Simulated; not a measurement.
## BaMn2Bi2: easy axis and its convergence

Spin–orbit coupling ties the moments of BaMn2Bi2 to the lattice. Along which direction, and how strongly?

Program: an electronic-structure code. Level of theory: LDA; plane-wave spin-polarised DFT, collinear, default PAW files, self-consistent single point. Results are calculated unless marked as measured.

## (1) The structure

The structure is tetragonal, space group I4/mmm (No. 139). The conventional cell has a = 4.493 Å, b = 4.493 Å, c = 14.556 Å, α = 90.00°, β = 90.00°, γ = 90.00°. Ba has 8 Bi at 3.72 Å nearest. Nearest to Mn lie 4 Bi at 2.82 Å. Nearest to Bi lie 4 Mn at 2.82 Å and 4 Ba at 3.72 Å. Farther neighbours are not listed.

## (2) The magnetic state

The anisotropy is taken about the antiferromagnetic state from the start «antiferro +−», the lowest with moments of 4 typed orders that finished; other orders were not tried. Wavevectors q are in fractions of the reciprocal vectors of the smallest cell of the crystal, not of the conventional one.

Contents of input.yaml:

```yaml
crystal:
  lattice:
    - [-2.2462852742, 2.2462852742, 7.2781801451]
    - [2.2462852742, -2.2462852742, 7.2781801451]
    - [2.2462852742, 2.2462852742, -7.2781801451]
  atoms:
    - { symbol: Ba, position: [0.0, 0.0, 0.0] }
    - { symbol: Mn, position: [0.25, 0.75, 0.5], spin: 3.5 }
    - { symbol: Mn, position: [0.75, 0.25, 0.5], spin: -3.5 }
    - { symbol: Bi, position: [0.366788, 0.366788, 0.0] }
    - { symbol: Bi, position: [0.633212, 0.633212, 0.0] }
magnetization:
  spin_polarized: true
kpoints:
  mp_grid: { grid: [12, 12, 12] }
hamiltonian:
  xc: lda
scf:
  occupations: { method: fermi_dirac, width: 0.1 }
  lower_state_search: "off"
checkpoint:
  write: ground.run
  compress: false
  write_wavefunctions: false
  write_every: 100000
```

The run is started by

```bash
> dft run input.yaml --threads 4 --pin off --max-ram 8192MiB --backend cpu --events-out ev --progress --plain --runs-dir out
```

Numbers of over 12 decimals in the logs are rounded to 6 here.

Output:

```text
basis.fft_grid_basis auto: the FFT boxes are laid along the combinations [[1, 0, 1], [0, 1, 1], [0, 0, 1]] of the cell's own vectors, 4.493, 4.493 and 7.941 Å long. The dense box has 32×32×54 points. Along the cell's own vectors, as sized, it would have 54×54×54, 2.85 times as many. Of the 8 symmetry operations that the crystal satisfies within crystal.symmetry.tolerance (time reversal apart; of a slab, those that ke [...]
Engine: dft, aarch64-unknown-linux-gnu
Pseudopotentials: kind: paw
Pseudopotential: Ba, paw, valence charge 10, recommended cutoff 420 eV (normal), Ba.paw
Pseudopotential: Mn, paw, valence charge 15, recommended cutoff 420 eV (normal), Mn.paw
Pseudopotential: Bi, paw, valence charge 15, recommended cutoff 420 eV (normal), Bi.paw
Functional definition: SPW92
  exchange = slater_x
  correlation = pw_c
Crystal: 5 atoms, lattice volume = 146.897 Å³
Basis set: ecut = 420 eV, 2873 PW (Γ), FFT grids on a1+a3, a2+a3, a3
Bands: 47, of which v1, the nominal top of the filled ones, is band 35 counted from 1 (34 counted from 0)
Symmetry: 8 space group operations
Space group: I-4m2 (ITA 119), of the structure as read, at distance tolerance 5.3e-5 Å
Magnetic group: BNS 139.538 (UNI 1198), of the structure as read, at distance tolerance 5.3e-5 Å
k-points: 163 of 1728 (time reversal used)
Non-local potential: Ba, projectors of the file, l = 0: 3, l = 1: 2, l = 2: 2, l = 3: 2
Non-local potential: Mn, projectors of the file, l = 0: 3, l = 1: 2, l = 2: 3, l = 3: 1
Non-local potential: Bi, projectors of the file, l = 0: 2, l = 1: 2, l = 2: 2, l = 3: 2
PAW form: soft (Blöchl's): semilocal exchange-correlation on the pseudo side does not see the compensation charge
PAW frozen core: Ba, regenerated for the run's functional, and the local potential with it (the file was generated under x = pbe(κ = 0.804, μ = 0.219515), c = pbe(β = 0.066725))
PAW frozen core: Mn, regenerated for the run's functional, and the local potential with it (the file was generated under x = pbe(κ = 0.804, μ = 0.219515), c = pbe(β = 0.066725))
PAW frozen core: Bi, regenerated for the run's functional, and the local potential with it (the file was generated under x = pbe(κ = 0.804, μ = 0.219515), c = pbe(β = 0.066725))
PAW one-centre angular grid: Ba, 194 points (default); XC on 64 Gauss nodes
PAW one-centre angular grid: Mn, 590 points (default); XC on 64 Gauss nodes
PAW one-centre angular grid: Bi, 590 points (default); XC on 64 Gauss nodes
Initial density: superposition of atomic densities (chi_scale 0.1, normalization cell, long waves kept (reshape's long-wave potential 0.02 eV rms))
Starting moments: Σ|m| = 7 μB on 2 of 5 sites
Starting magnetic order: antiferromagnet; an inversion exchanges its spin sublattices: spin-degenerate at every k-point
Initial wavefunctions: pseudopotential atomic-orbital guess
Functional: x = slater, c = lda
SCF iter   1: F=—  HF=-37636.200709 eV  |F-HF|=—  |Δ(HF+E_count)|=         —  Δρ=5.40e-2 (↑5.40e-2 ↓5.40e-2)  dr2=2.38e1  dr2_m=1.06e-1  M=-0.000 μB ∫|m|=6.431 μB  β_m=0.30  ethr=3.10e-3  ⟨swp⟩=10.6  Hψ=77466  notcnv=0  defer=148
preconditioner: auto → Kerker (q_TF=auto, 2.411 Å⁻¹)  [metal: Δε(μ)=0.011 eV  Ē_g=13.225 eV  σ=0.100 eV  W_gap=0.03  n_scr=32 (ndim 8)  ℏωp=22.1 eV  f_vac=0.000  D(μ)=4.40/eV (n_scr^D=32)]
spin=Collinear: Kerker preconditioning applied to the charge; magnetization (m = ρ↑ − ρ↓) channel mixes plain (no charge-response kernel on spin).
SCF iter   2: F=—  HF=-37634.532989 eV  |F-HF|=—  |Δ(HF+E_count)|=    1.67e0  Δρ=2.81e-2 (↑2.81e-2 ↓2.81e-2)  dr2=4.81e0  dr2_m=2.26e-1  M=0.000 μB ∫|m|=7.940 μB  β_m=0.30  ethr=3.10e-3  ⟨swp⟩=4.8  Hψ=36830  notcnv=0  defer=440
Mixer restart at iter 2: flushing history
spin-set hold released at iteration 2 (the charge has settled, or the pull on large starting moments outlasts its swing): the magnetisation degrees of freedom join the quasi-Newton model from the next iteration; the mixer history was flushed
SCF iter   3: F=—  HF=-37634.003598 eV  |F-HF|=—  |Δ(HF+E_count)|=   5.29e-1  Δρ=1.42e-2 (↑1.42e-2 ↓1.42e-2)  dr2=9.25e-1  dr2_m=1.64e-1  M=-0.000 μB ∫|m|=7.806 μB  β_m=0.32  ethr=3.10e-3  ⟨swp⟩=3.7  Hψ=27631  notcnv=0  defer=58
SCF iter   4: F=—  HF=-37633.882518 eV  |F-HF|=—  |Δ(HF+E_count)|=   1.21e-1  Δρ=1.19e-2 (↑1.19e-2 ↓1.19e-2)  dr2=4.87e-1  dr2_m=1.41e-1  M=0.000 μB ∫|m|=7.988 μB  β_m=0.25  ethr=1.32e-3  ⟨swp⟩=2.8  Hψ=18589  notcnv=0  defer=52
SCF iter   5: F=—  HF=-37633.813050 eV  |F-HF|=—  |Δ(HF+E_count)|=   6.95e-2  Δρ=7.37e-3 (↑7.37e-3 ↓7.25e-3)  dr2=2.01e-1  dr2_m=5.36e-2  M=-0.000 μB ∫|m|=8.125 μB  β_m=0.55  ethr=6.95e-4  ⟨swp⟩=3.6  Hψ=20943  notcnv=0  defer=55
SCF iter   6: F=—  HF=-37633.774277 eV  |F-HF|=—  |Δ(HF+E_count)|=   3.88e-2  Δρ=1.06e-3 (↑1.06e-3 ↓8.78e-4)  dr2=1.90e-2  dr2_m=1.08e-4  M=0.002 μB ∫|m|=8.308 μB  β_m=0.66  ethr=2.87e-4  ⟨swp⟩=4.3  Hψ=31185  notcnv=0  defer=78
SCF iter   7: F=—  HF=-37633.774408 eV  |F-HF|=—  |Δ(HF+E_count)|=   1.32e-4  Δρ=2.19e-3 (↑1.48e-3 ↓2.19e-3)  dr2=2.56e-2  dr2_m=3.20e-4  M=-0.009 μB ∫|m|=8.289 μB  β_m=0.66  ethr=2.71e-5  ⟨swp⟩=2.0  Hψ=25409  notcnv=0  defer=86
SCF iter   8: F=—  HF=-37633.772541 eV  |F-HF|=—  |Δ(HF+E_count)|=   1.87e-3  Δρ=9.96e-4 (↑9.96e-4 ↓4.50e-4)  dr2=4.69e-3  dr2_m=1.65e-4  M=0.003 μB ∫|m|=8.280 μB  β_m=0.70  ethr=2.71e-5  ⟨swp⟩=2.0  Hψ=20476  notcnv=0  defer=88
SCF iter   9: F=—  HF=-37633.771986 eV  |F-HF|=—  |Δ(HF+E_count)|=   5.55e-4  Δρ=1.96e-4 (↑1.96e-4 ↓1.29e-4)  dr2=2.29e-4  dr2_m=1.63e-5  M=0.000 μB ∫|m|=8.269 μB  β_m=0.82  ethr=6.70e-6  ⟨swp⟩=1.2  Hψ=15358  notcnv=0  defer=88
SCF iter  10: F=—  HF=-37633.771954 eV  |F-HF|=—  |Δ(HF+E_count)|=   3.25e-5  Δρ=1.27e-4 (↑1.27e-4 ↓1.10e-4)  dr2=7.81e-5  dr2_m=6.49e-7  M=0.000 μB ∫|m|=8.268 μB  β_m=0.91  ethr=3.28e-7  ⟨swp⟩=2.0  Hψ=26094  notcnv=0  defer=88
SCF iter  11: F=—  HF=-37633.771946 eV  |F-HF|=—  |Δ(HF+E_count)|=   7.92e-6  Δρ=4.55e-5 (↑4.55e-5 ↓3.79e-5)  dr2=1.04e-5  dr2_m=1.23e-7  M=-0.000 μB ∫|m|=8.266 μB  β_m=0.86  ethr=1.12e-7  ⟨swp⟩=2.0  Hψ=22523  notcnv=0  defer=86
SCF iter  12: F=—  HF=-37633.771945 eV  |F-HF|=—  |Δ(HF+E_count)|=   7.27e-7  Δρ=1.45e-5 (↑1.45e-5 ↓1.30e-5)  dr2=1.33e-6  dr2_m=6.59e-9  M=-0.000 μB ∫|m|=8.266 μB  β_m=0.93  ethr=1.49e-8  ⟨swp⟩=1.4  Hψ=15818  notcnv=0  defer=87
SCF iter  13: F=-37633.771945 eV  HF=-37633.771945 eV  |F-HF|=1.75e-8  |Δ(HF+E_count)|=   1.11e-7  Δρ=2.17e-6 (↑1.98e-6 ↓2.17e-6)  dr2=3.02e-8  dr2_m=7.89e-10  M=0.000 μB ∫|m|=8.266 μB  ethr=1.43e-10  ⟨swp⟩=9.8  Hψ=70980  notcnv=0
SCF 1 converged in 13 iterations: F = -37633.771945 eV  dr2 = 3.02e-8
[...]
SCF converged after 13 iterations
Magnetization: 0.0000 μB (35.0000 up, 35.0000 down)
Absolute magnetization: 8.2704 μB (∫|ρ↑−ρ↓|, with the PAW one-centre terms)
Spin contamination: 4.1121 ħ² per cell (⟨S²⟩ above its minimum at these occupations)
Per-site moments (μB) at R_I (Å): [(-4.2071803328432676e-7, 1.535234), (3.783324, 1.162037), (-3.783319, 1.162037), (-7.004383961870691e-7, 1.162037), (-7.004383964596368e-7, 1.162037)]
Free energy (F): -37633.771945 eV
Harris-Foulkes:  -37633.771945 eV  (|F-HF|=1.75e-8)
Internal energy: -37633.735089 eV  (E = F + TS)
E sigma→0 (E₀):  -37633.753517 eV
Entropy (-TS):   -0.036856 eV (-7.371 meV/atom)
Fermi energy:    10.042286 eV
--- Per-component energies (eV) ---
  E_band       = -862.041042
  E_kinetic    = 1380.006818
  E_local      = -9572.515603  (includes V_loc(G=0)·N_el)
  E_nonlocal   = 1690.941524
  E_hartree    = 3789.427132
  E_xc         = -687.245712
  E_vxc        = -707.761477  (∫ρ·V_xc dr)
  E_paw        = -28260.041966  (= ΣΔE_a)
  E_vpaw       = -1231.554556  (= ΣTr[D̂ρ^β])
  E_aug_tail   = -0.001084  (compensation charges beyond the density's cutoff)
  E_ewald      = -5975.346849
  E_core_change = 1.040652  (= ΣΔE_core)
  E_smearing   = -0.036856  (= −TS)
  E_closure    = -0.000000  (closes the sum)
  Σ components = -37633.771945   (vs F -37633.771945, Δ=0.00e0)
```

Elapsed: 93 s, on 4 threads of Arm Neoverse V1, shared host; peak memory 1.7 GiB; 6.1 min of CPU time.

Site moment by atom:

```tsv
atom	site moment (μB)
Ba1	0.00
Mn2	3.78
Mn3	-3.78
Bi4	0.00
Bi5	0.00
```

## (3) Anisotropy on a 14×14×14 mesh

Without spin–orbit coupling the computed energy does not depend on the moments' direction. This run adds it in second variation and turns the moments along several directions.

input.yaml, the sections that differ from step 2:

```yaml
crystal:
  lattice:
    - [-2.2462852742, 2.2462852742, 7.2781801451]
    - [2.2462852742, -2.2462852742, 7.2781801451]
    - [2.2462852742, 2.2462852742, -7.2781801451]
  atoms:
    - { symbol: Ba, position: [0.0, 0.0, 0.0] }
    - { symbol: Mn, position: [0.25, 0.75, 0.5], spin: 3.8 }
    - { symbol: Mn, position: [0.75, 0.25, 0.5], spin: -3.8 }
    - { symbol: Bi, position: [0.366788, 0.366788, 0.0] }
    - { symbol: Bi, position: [0.633212, 0.633212, 0.0] }
output:
  eigenstates:
    nscf_kmesh: { grid: [14, 14, 14] }
    top_band: c70
    magnetocrystalline_anisotropy: {}
checkpoint:
  read: ground.run
# magnetization, kpoints, hamiltonian, scf: as in step 2
```

Output:

```text
Warning: checkpoint.read: spin seed differs: saved …, current …; the loaded state replaces the seed-built initial guess (but the starting_ns of a DFT+U solve that opens without the state's occupation matrices), so the run may converge into the producing seed's basin, or, where the symmetry group that follows from this deck's starting moments and starting_ns does not hold the saved magnetisation, lose that magnetisation at its first build. Where atoms have moved since the state was saved, this difference can also decide whether moments are moved with them. A self-consistent run of this deck without the state starts from its starting moments and, under a DFT+U term, its starting_ns
[...]
Crystal: 5 atoms, lattice volume = 146.897 Å³
Basis set: ecut = 420 eV, 2873 PW (Γ), FFT grids on a1+a3, a2+a3, a3
Bands: 47, of which v1, the nominal top of the filled ones, is band 35 counted from 1 (34 counted from 0)
[... 1 set-up line left out ...]
[...]
k-points: 163 of 1728 (time reversal used)
[...]
Stability of the state it starts from, as read at its close in the collinear treatment: not read negative (Ritz values of 1 − χ₀K, real part plus size of imaginary part, from 0.77 to 0.88, by its mixing steps under the symmetry group of the SCF that read it); its run was given moments
Starting moments: Σ|m| = 7.6 μB on 2 of 5 sites; this step starts from the density that it was given
[...]
iter 1 solved again at ethr=6.45e-6 eV; its pass at ethr=3.10e-3 eV (dr2=4.52e-3 eV) is discarded
SCF iter   1: F=—  HF=-37633.771941 eV  |F-HF|=—  |Δ(HF+E_count)|=         —  Δρ=4.68e-6 (↑4.58e-6 ↓4.68e-6)  dr2=2.94e-7  dr2_m=4.82e-10  M=0.000 μB ∫|m|=8.266 μB  β_m=0.30  ethr=6.45e-6  ⟨swp⟩=2.8  Hψ=104736  notcnv=0
eigensolver tolerance schedule: the retry pair's looser diagonalisation over-reported the residual by 15388.31 of it (diagonalisation noise at an unbounded share of the residual, at the tolerance the schedule requests for it); recorded, not acted on — ethr = c·dr2/N_el stays at c = 1.0e-1
[...]
SCF iter   2: F=—  HF=-37633.771945 eV  |F-HF|=—  |Δ(HF+E_count)|=   4.01e-6  Δρ=2.54e-6 (↑2.45e-6 ↓2.54e-6)  dr2=4.57e-8  dr2_m=7.41e-11  M=-0.000 μB ∫|m|=8.266 μB  β_m=0.29  ethr=1.43e-10  ⟨swp⟩=6.5  Hψ=91273  notcnv=0
SCF iter   3: F=-37633.771945 eV  HF=-37633.771945 eV  |F-HF|=3.22e-9  |Δ(HF+E_count)|=   4.46e-9  Δρ=1.12e-6 (↑1.11e-6 ↓1.12e-6)  dr2=1.39e-8  dr2_m=2.48e-11  M=0.000 μB ∫|m|=8.266 μB  ethr=6.53e-11  ⟨swp⟩=1.7  Hψ=36665  notcnv=0
SCF 1 converged in 3 iterations: F = -37633.771945 eV  dr2 = 1.39e-8
[...]
NSCF: frozen V_eff on 244 k-points
Magnetocrystalline anisotropy: 0 of 244 k-points coupled
Magnetocrystalline anisotropy: 64 of 244 k-points coupled
[...]
Magnetocrystalline anisotropy: 244 of 244 k-points coupled
SCF converged after 3 iterations
Magnetization: 0.0000 μB (35.0000 up, 35.0000 down)
Absolute magnetization: 8.2704 μB (∫|ρ↑−ρ↓|, with the PAW one-centre terms)
[...]
Per-site moments (μB) at R_I (Å): [(-7.378063127711476e-8, 1.535234), (3.783315, 1.162037), (-3.783313, 1.162037), (-2.450664520557641e-7, 1.162037), (-2.450664519841892e-7, 1.162037)]
Free energy (F): -37633.771945 eV
[...]
Internal energy: -37633.735087 eV  (E = F + TS)
E sigma→0 (E₀):  -37633.753516 eV
Entropy (-TS):   -0.036858 eV (-7.372 meV/atom)
Fermi energy:    10.042313 eV
[...]
--- Band table (eV; the first three rows and the last of 326) ---
  k-point 0 ↑: bands = [... 31 lower, 8.4888, 9.7556, 9.7556, 9.9900, 10.3772, 10.4080, 11.0246, 11.0876, ... 8 higher]
  k-point 1 ↑: bands = [... 31 lower, 8.4575, 9.3817, 9.4743, 9.9803, 10.4929, 10.5571, 11.0263, 11.2461, ... 8 higher]
  k-point 2 ↑: bands = [... 31 lower, 8.3229, 8.9222, 9.0383, 9.9518, 10.5175, 10.7264, 11.0435, 11.1993, ... 8 higher]
  k-point 162 ↓: bands = [... 31 lower, 8.5655, 8.5655, 9.7634, 9.7634, 10.1359, 10.2452, 11.0253, 11.1766, ... 8 higher]
```

The job ended after 6.7 min (4 threads; peak memory 3.2 GiB; 27 min of CPU time).

This step gave:

```
free energy               : -37633.7719 eV
gap by band count         : 0.1232 eV
symmetry operations       : 8
final state               : antiferromagnetic
kernel scale              : 1.013
Goldstone residual        : 0.01075
uniaxial constants K1, K2 : 0.6890, 0.008520 meV
K1, K2 by tetrahedra      : 0.9327, 0.01256 meV
```

Force theorem, second variation; meV a cell from the first direction. Anisotropy, by row:

```tsv
x	y	z	energy (meV)	energy tetrahedra (meV)	beyond first order (meV)	spread (meV)	spread tetrahedra (meV)	on atom Ba1 (meV)	on atom Mn2 (meV)	on atom Mn3 (meV)	on atom Bi4 (meV)	on atom Bi5 (meV)
0	0	1	0	0	0.00292	0	0	0	0	0	0	0
-0.7071	0.7071	0	0.6793	0.9217	0.006476	0.2574	0.2967	-0.1622	0.1727	0.1727	-0.04631	-0.04631
-1	0	0	0.7158	0.9688	0.003832	0.2507	0.3039	-0.1624	0.1759	0.1759	-0.01424	-0.01424
-0.5	0.5	0.7071	0.3421	0.4636	0.003768	0.1529	0.1742	-0.08146	0.08596	0.08596	-0.02083	-0.02083
```

Energies count from the first direction. The columns «spread» are the scatter between sub-meshes. A cell here is the cell of the run, with 5 atoms. «Beyond first order» is the run's estimate of what its approximation leaves out. The last columns give the parts found on single atoms, which need not add up to the whole.

The directions spread over 0.716 meV a cell, the easiest of those tried, (0.00, 0.00, 1.00), lying 0° from the conventional c axis. The largest of the run's measures of uncertainty (scatter between sub-meshes where computed, gap between the sums, terms beyond first order) is 0.304 meV.

## (4) Anisotropy on a 18×18×18 mesh

Differences of this size are sensitive to the sampling, so the pass is repeated on another mesh.

Edit input.yaml of step 3 so:

```diff
@@ -22,3 +22,3 @@
   eigenstates:
-    nscf_kmesh: { grid: [14, 14, 14] }
+    nscf_kmesh: { grid: [18, 18, 18] }
     top_band: c70
```

Output:

```text
[...]
Crystal: 5 atoms, lattice volume = 146.897 Å³
Basis set: ecut = 420 eV, 2873 PW (Γ), FFT grids on a1+a3, a2+a3, a3
Bands: 47, of which v1, the nominal top of the filled ones, is band 35 counted from 1 (34 counted from 0)
[... 1 set-up line left out ...]
[...]
k-points: 163 of 1728 (time reversal used)
[...]
SCF iter   3: F=-37633.771945 eV  HF=-37633.771945 eV  |F-HF|=3.22e-9  |Δ(HF+E_count)|=   4.46e-9  Δρ=1.12e-6 (↑1.11e-6 ↓1.12e-6)  dr2=1.39e-8  dr2_m=2.48e-11  M=0.000 μB ∫|m|=8.266 μB  ethr=6.53e-11  ⟨swp⟩=1.7  Hψ=36665  notcnv=0
SCF 1 converged in 3 iterations: F = -37633.771945 eV  dr2 = 1.39e-8
[...]
Magnetocrystalline anisotropy: 0 of 480 k-points coupled
Magnetocrystalline anisotropy: 64 of 480 k-points coupled
[...]
Magnetocrystalline anisotropy: 480 of 480 k-points coupled
SCF converged after 3 iterations
Magnetization: 0.0000 μB (35.0000 up, 35.0000 down)
Absolute magnetization: 8.2704 μB (∫|ρ↑−ρ↓|, with the PAW one-centre terms)
[...]
Per-site moments (μB) at R_I (Å): [(-7.378063127711476e-8, 1.535234), (3.783315, 1.162037), (-3.783313, 1.162037), (-2.450664520557641e-7, 1.162037), (-2.450664519841892e-7, 1.162037)]
Free energy (F): -37633.771945 eV
[...]
Internal energy: -37633.735087 eV  (E = F + TS)
E sigma→0 (E₀):  -37633.753516 eV
Entropy (-TS):   -0.036858 eV (-7.372 meV/atom)
Fermi energy:    10.042313 eV
[...]
--- Band table (eV; the first three rows and the last of 326) ---
  k-point 0 ↑: bands = [... 31 lower, 8.4888, 9.7556, 9.7556, 9.9900, 10.3772, 10.4080, 11.0246, 11.0876, ... 8 higher]
  k-point 1 ↑: bands = [... 31 lower, 8.4575, 9.3817, 9.4743, 9.9803, 10.4929, 10.5571, 11.0263, 11.2461, ... 8 higher]
  k-point 2 ↑: bands = [... 31 lower, 8.3229, 8.9222, 9.0383, 9.9518, 10.5175, 10.7264, 11.0435, 11.1993, ... 8 higher]
  k-point 162 ↓: bands = [... 31 lower, 8.5655, 8.5655, 9.7634, 9.7634, 10.1359, 10.2452, 11.0253, 11.1766, ... 8 higher]
```

Run time: 12 min. Hardware: 4 threads; peak memory 3.4 GiB.

Numbers from this step:

- free energy: -37633.7719 eV
- gap by band count: 0.1232 eV
- symmetry operations: 8
- final state: antiferromagnetic
- kernel scale: 1.013
- Goldstone residual: 0.01074
- uniaxial constants K1, K2: 0.6878, 0.009455 meV
- K1, K2 by tetrahedra: 0.9007, 0.01124 meV

Force theorem, second variation; meV a cell from the first direction. Anisotropy, by row:

```tsv
x	y	z	energy (meV)	energy tetrahedra (meV)	beyond first order (meV)	spread (meV)	spread tetrahedra (meV)	on atom Ba1 (meV)	on atom Mn2 (meV)	on atom Mn3 (meV)	on atom Bi4 (meV)	on atom Bi5 (meV)
0	0	1	0	0	0.002919	0	0	0	0	0	0	0
-0.7071	0.7071	0	0.679	0.8884	0.006476	0.1223	0.1882	-0.162	0.1728	0.1728	-0.04621	-0.04621
-1	0	0	0.7155	0.9355	0.003832	0.1244	0.198	-0.1622	0.176	0.176	-0.01415	-0.01414
-0.5	0.5	0.7071	0.3417	0.4473	0.003767	0.07326	0.1079	-0.08139	0.08596	0.08596	-0.02091	-0.02091
```

The directions spread over 0.716 meV a cell, the easiest of those tried, (0.00, 0.00, 1.00), lying 0° from the conventional c axis. The largest of the run's measures of uncertainty (scatter between sub-meshes where computed, gap between the sums, terms beyond first order) is 0.220 meV.

## (5) The meshes together

```tsv
mesh	range of energies (meV a cell)	easiest, from c (°)	time
14×14×14	0.716	0	6.7 min
18×18×18	0.716	0	12 min
```

## (6) Outcome

| Item | Value |
| --- | --- |
| easiest direction tried | (0.00, 0.00, 1.00) |
| angle of the lowest from c | 0° |
| spread of the directions' energies | 0.716 meV a cell |

What this shows: On the finest mesh the easiest of the directions tried lies 0° from the c axis, and turning to the hardest one tried costs 0.716 meV a cell of 5 atoms; the run's largest measure of uncertainty is 0.220 meV. Between the last two meshes the direction of the smeared sum stays and the size goes from 0.716 to 0.716 meV.

**Limits.** The anisotropy comes from the force theorem. The anisotropy from dipole–dipole forces, which matters for large moments, is not included. The cell is a computed entry of a database, at its computed volume; whether it is the phase that this substance takes at low temperature was not checked, so the results belong to this structure alone. The program's own search for lower states was off in the run that this rests on.

[Logs and program files are shortened in this print: banners, set-up blocks, solver, clock and traceback lines can be left out without a mark of their own.]

[Logs are printed without paths, hosts, clocks, repeated set-up lines and the standing remarks that a program may print on its own settings, such as how far it seeks lower states.]

[Hosts, paths, dates, database ids (printed as entryN), source tags and the programs' standing remarks are cut or masked in the printed files.]

[Where a cell is said to come from a database of computed structures, the database is the Materials Project.]
